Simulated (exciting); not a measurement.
# Mg K-edge absorption of MgSe, all-electron BSE

How far do the exchange and direct terms reshape the Mg K edge of MgSe?

Method: X-ray absorption, core-level Bethe-Salpeter equation, exchange and statically screened direct term, Tamm-Dancoff, all-electron LAPW+lo LDA, in exciting sodium.

## (1) The structure

Symmetry: F-43m, No. 216, cubic system. Conventional cell: a = 5.938 Å, b = 5.938 Å, c = 5.938 Å, α = 90.00°, β = 90.00°, γ = 90.00°. Nearest to Se lie 4 Mg at 2.57 Å. Nearest to Mg lie 4 Se at 2.57 Å. Farther neighbours and most contacts between anions are not listed.

As a file:

```cif
data_structure
_symmetry_space_group_name_H-M 'F-43m'
_symmetry_Int_Tables_number 216
_cell_length_a 5.9379
_cell_length_b 5.9379
_cell_length_c 5.9379
_cell_angle_alpha 90.000
_cell_angle_beta 90.000
_cell_angle_gamma 90.000
_cell_volume 209.36
loop_
_atom_site_label
_atom_site_type_symbol
_atom_site_symmetry_multiplicity
_atom_site_Wyckoff_symbol
_atom_site_fract_x
_atom_site_fract_y
_atom_site_fract_z
_atom_site_occupancy
Se1 Se 4 c 0.25000 0.25000 0.25000 1
Mg1 Mg 4 a 0.00000 0.00000 0.00000 1
```

Differences between curves are given as r.m.s. difference over r.m.s. height.

## (2) Ground state

The species files are the program's own, with muffin-tin radii set in the input.

Contents of input.xml:

```
<input>
  <title>MgSe</title>
  <structure speciespath="." autormt="false" epslat="1.0e-5">
    <crystal>
      <basevect>0.0000000000 5.6104602248 5.6104602248</basevect>
      <basevect>5.6104602248 0.0000000000 5.6104602248</basevect>
      <basevect>5.6104602248 5.6104602248 0.0000000000</basevect>
    </crystal>
    <species speciesfile="Se.xml" rmt="2.300">
      <atom coord="0.7500000000 0.7500000000 0.7500000000"/>
    </species>
    <species speciesfile="Mg.xml" rmt="2.300">
      <atom coord="0.0000000000 0.0000000000 0.0000000000"/>
    </species>
  </structure>
  <groundstate do="fromscratch" xctype="LDA_PW" ngridk="4 4 4" rgkmax="7" gmaxvr="14" nempty="8" swidth="0.001" maxscl="100" epsengy="1e-5"/>
</input>
```

The run is started by

```
$ OMP_NUM_THREADS=1 mpirun -n 4 exciting
```

The program printed:

```text
EXCITING SODIUM started
********************************************************************************
* Ground-state run starting from atomic densities                              *
********************************************************************************
+ Starting initialization                                                      +
 Lattice vectors (cartesian) :
      0.0000000000      5.6104602248      5.6104602248
      5.6104602248      0.0000000000      5.6104602248
      5.6104602248      5.6104602248      0.0000000000
 Reciprocal lattice vectors (cartesian) :
     -0.5599527539      0.5599527539      0.5599527539
      0.5599527539     -0.5599527539      0.5599527539
      0.5599527539      0.5599527539     -0.5599527539
 Unit cell volume                           :     353.2038745752
 Brillouin zone volume                      :       0.7022862185
 Species :    1 (Se)
     parameters loaded from                 :    Se.xml
     name                                   :    selenium
     nuclear charge                         :     -34.00000000
     electronic charge                      :      34.00000000
     atomic mass                            :  143935.27480000
     muffin-tin radius                      :       2.30000000
     # of radial points in muffin-tin       :     350
     atomic positions (lattice) :
       1 :   0.00000000  0.00000000  0.00000000
 Species :    2 (Mg)
     parameters loaded from                 :    Mg.xml
     name                                   :    magnesium
     nuclear charge                         :     -12.00000000
     electronic charge                      :      12.00000000
     atomic mass                            :   44305.30463000
     muffin-tin radius                      :       2.30000000
     # of radial points in muffin-tin       :     300
     atomic positions (lattice) :
       1 :   0.25000000  0.25000000  0.25000000
 Total number of atoms per unit cell        :       2
 Spin treatment                             :    spin-unpolarised
 Number of Bravais lattice symmetries       :      48
 Number of crystal symmetries               :      24
 k-point grid                               :       4    4    4
 Total number of k-points                   :      10
 k-point set is reduced with crystal symmetries
 R^MT_min * |G+k|_max (rgkmax)              :       7.00000000
 Species with R^MT_min                      :       1 (Se)
 Maximum |G+k| for APW functions            :       3.04347826
 Maximum |G| for potential and density      :      14.00000000
 G-vector grid sizes                        :      36    36    36
 Total number of G-vectors                  :   16361
 Maximum angular momentum used for
     APW functions                          :       8
     computing H and O matrix elements      :       8
     potential and density                  :       8
     inner part of muffin-tin               :       2
 Total nuclear charge                       :     -46.00000000
 Total electronic charge                    :      46.00000000
 Total core charge                          :      20.00000000
 Total valence charge                       :      26.00000000
 Number of empty states                     :       8
 Total number of valence states             :      22
 Maximum Hamiltonian size                   :     198
 Maximum number of plane-waves              :     176
 Total number of local-orbitals             :      22
 Exchange-correlation type                  :       3
     Perdew-Wang, Phys. Rev. B 45, 13244 (1992)
 Smearing scheme                            :    Gaussian
 Smearing width                             :       0.00100000
 Using multisecant Broyden potential mixing
+ Ending initialization                                                        +
********************************************************************************
* Groundstate module started                                                   *
********************************************************************************
 Output level for this task is set to normal
+ Self-consistent loop started                                                 +
 Density and potential initialised from atomic data
+ SCF iteration number :    1                                                  +
 Total energy                               :     -2630.55228438
 _______________________________________________________________
 Fermi energy                               :         0.06708491
 Kinetic energy                             :      2680.67610933
 Coulomb energy                             :     -5210.64970074
 Exchange energy                            :       -96.59245928
 Correlation energy                         :        -3.98623369
 DOS at Fermi energy (states/Ha/cell)       :         0.00000000
 Electron charges :
     core                                   :        20.00000000
     core leakage                           :         0.00011574
     valence                                :        26.00000000
     interstitial                           :         2.89482109
     charge in muffin-tin spheres :
                  atom     1    Se          :        32.57062277
                  atom     2    Mg          :        10.53455614
     total charge in muffin-tins            :        43.10517891
     total charge                           :        46.00000000
 Estimated fundamental gap                  :         0.11342379
        valence-band maximum at    1      0.0000  0.0000  0.0000
     conduction-band minimum at    1      0.0000  0.0000  0.0000
[... further iterations ...]
| Convergence targets achieved. Performing final SCF iteration                 +
 Total energy                               :     -2626.70587582
 _______________________________________________________________
 Fermi energy                               :         0.08621082
 Kinetic energy                             :      2683.71628594
 Coulomb energy                             :     -5209.93431762
 Exchange energy                            :       -96.50622540
 Correlation energy                         :        -3.98161874
 DOS at Fermi energy (states/Ha/cell)       :         0.00000000
 Electron charges :
     core                                   :        20.00000000
     core leakage                           :         0.00011661
     valence                                :        26.00000000
     interstitial                           :         3.06429398
     charge in muffin-tin spheres :
                  atom     1    Se          :        32.32623487
                  atom     2    Mg          :        10.60947115
     total charge in muffin-tins            :        42.93570602
     total charge                           :        46.00000000
 Estimated fundamental gap                  :         0.08797140
        valence-band maximum at    1      0.0000  0.0000  0.0000
     conduction-band minimum at    1      0.0000  0.0000  0.0000
+ Self-consistent loop stopped                                                 +
 STATE.OUT is written
********************************************************************************
* Groundstate module stopped                                                   *
********************************************************************************
 Total time spent (seconds)                 :        10.93
| EXCITING SODIUM stopped                                                      =
```

It took 12 s on 4 MPI ranks of Arm Neoverse V2, shared host.

The mesh shows a gap of 2.39 eV. Core levels (Dirac, from the valence top):

```csv
atom,level,energy (eV)
Se,2s1/2,-1596.3
Se,2p1/2,-1432.7
Se,2p3/2,-1391.0
Se,3s1/2,-204.9
Se,3p1/2,-148.9
Se,3p3/2,-143.0
Mg,1s1/2,-1247.7
```

## (3) A richer basis for the empty states

Each species file gets more local orbitals, built from u and its energy derivative at 0.15 Ha and u at 0.9 Ha.

input.xml is that of step 2.

Contents of SPECIES.xml, added lines:

```
<lo l="L">  <!-- L = 0, 1, 2 -->
  <wf matchingOrder="0" trialEnergy="0.1500" searchE="false"/>
  <wf matchingOrder="1" trialEnergy="0.1500" searchE="false"/>
  <wf matchingOrder="0" trialEnergy="0.9000" searchE="false"/>
</lo>
```

The run is started by

```
$ OMP_NUM_THREADS=1 mpirun -n 4 exciting
```

The program printed:

```text
EXCITING SODIUM started
********************************************************************************
* Ground-state run starting from atomic densities                              *
********************************************************************************
+ Starting initialization                                                      +
[... lattice and species ...]
 Spin treatment                             :    spin-unpolarised
 Number of Bravais lattice symmetries       :      48
[...]
valence-band maximum at    1      0.0000  0.0000  0.0000
     conduction-band minimum at    1      0.0000  0.0000  0.0000
+ Self-consistent loop stopped                                                 +
 STATE.OUT is written
********************************************************************************
* Groundstate module stopped                                                   *
********************************************************************************
 Total time spent (seconds)                 :         9.91
| EXCITING SODIUM stopped                                                      =
[key lines of the parts left out:]
Total energy                               :     -2626.70622863
Fermi energy                               :         0.08645274
```

Wall time 10 s (4 MPI ranks).

Against the first ground state the total energy moves by -5 meV an atom and the gap by 0.00 eV.

(Part 1 of 2 ends here.)

[Banner, clock and machine lines of the logs are left out without a mark of their own.]

[Logs are printed without paths, hosts, clocks, repeated set-up lines and the standing remarks that a program may print on its own settings, such as how far it seeks lower states.]

[Hosts, paths, dates, database ids (printed as entryN), source tags and the programs' standing remarks are cut or masked in the printed files.]
